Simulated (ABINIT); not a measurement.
An input for ABINIT 10.8.3 (LaWN3 (R3m)):

```
acell 3*1.0 Angstrom
rprim 
  2.851274172693 1.646183911121 2.354208060912
  -2.851274172693 1.646183911121 2.354208060912
  -0.000000000000 -3.292367822292 2.354208060877
ntypat 3
znucl 57 74 7
natom 5
typat 1 2 3 3 3
xred 
  0.045418000000 0.045418000000 0.045418000000
  0.550814000000 0.550814000000 0.550814000000
  0.086918000000 0.595930000000 0.595930000000
  0.595930000000 0.595930000000 0.086918000000
  0.595930000000 0.086918000000 0.595930000000
pp_dirpath "pseudos"
pseudos "La.upf, W.upf, N.upf"
ecut 50
ngkpt 2 2 2
nshiftk 1
shiftk 0 0 0
kptopt 1
chksymbreak 0
istwfk *1
occopt 1
irdwfk 1
optdriver 4
nband 63
gwcalctyp 10
ecutsigx 50
symsigma 1
nkptgw 4
kptgw 
  0.0000000000 0.0000000000 0.0000000000
  0.5000000000 0.0000000000 0.0000000000
  0.5000000000 0.5000000000 0.0000000000
  0.5000000000 0.5000000000 0.5000000000
bdgw 
  12 26
  12 26
  12 26
  12 26
ecuteps 3.9
irdscr 1
ppmodel 1
irdqps 1
indata_prefix "in"
outdata_prefix "out"
tmpdata_prefix "tmp"
```

```sh
OMP_NUM_THREADS=1 mpirun -n 8 abinit run.abi > log
```

Estimate wall time and host memory on 8 MPI ranks of Intel Xeon Platinum 8375C at 2.90GHz (Ice Lake), shared host.

It took 23 s; on shared hardware allow 12 s to 47 s. Peak host memory was 2.1 GiB.

[Paths, hosts, dates, memory and timing lines, banners, echoed tables and standing remarks are left out of the program output.]

[Logs are printed without paths, hosts, clocks, repeated set-up lines and the standing remarks that a program may print on its own settings, such as how far it seeks lower states.]

[Runs of the session that timed out or met a known fault of the program may be left out.]

[Hosts, paths, dates, database ids (printed as entryN), source tags and the programs' standing remarks are cut or masked in the printed files.]

[G0W0 gaps are taken among the corrected bands and points alone; a level outside them can change the order at an edge.]

[Where the unnamed code stands beside ABINIT at settings called matched, ABINIT's density can come from a denser mesh and the files from another edition; pairs whose starting gaps differed by over 0.03 eV were left out, so agreement reads better than it is.]
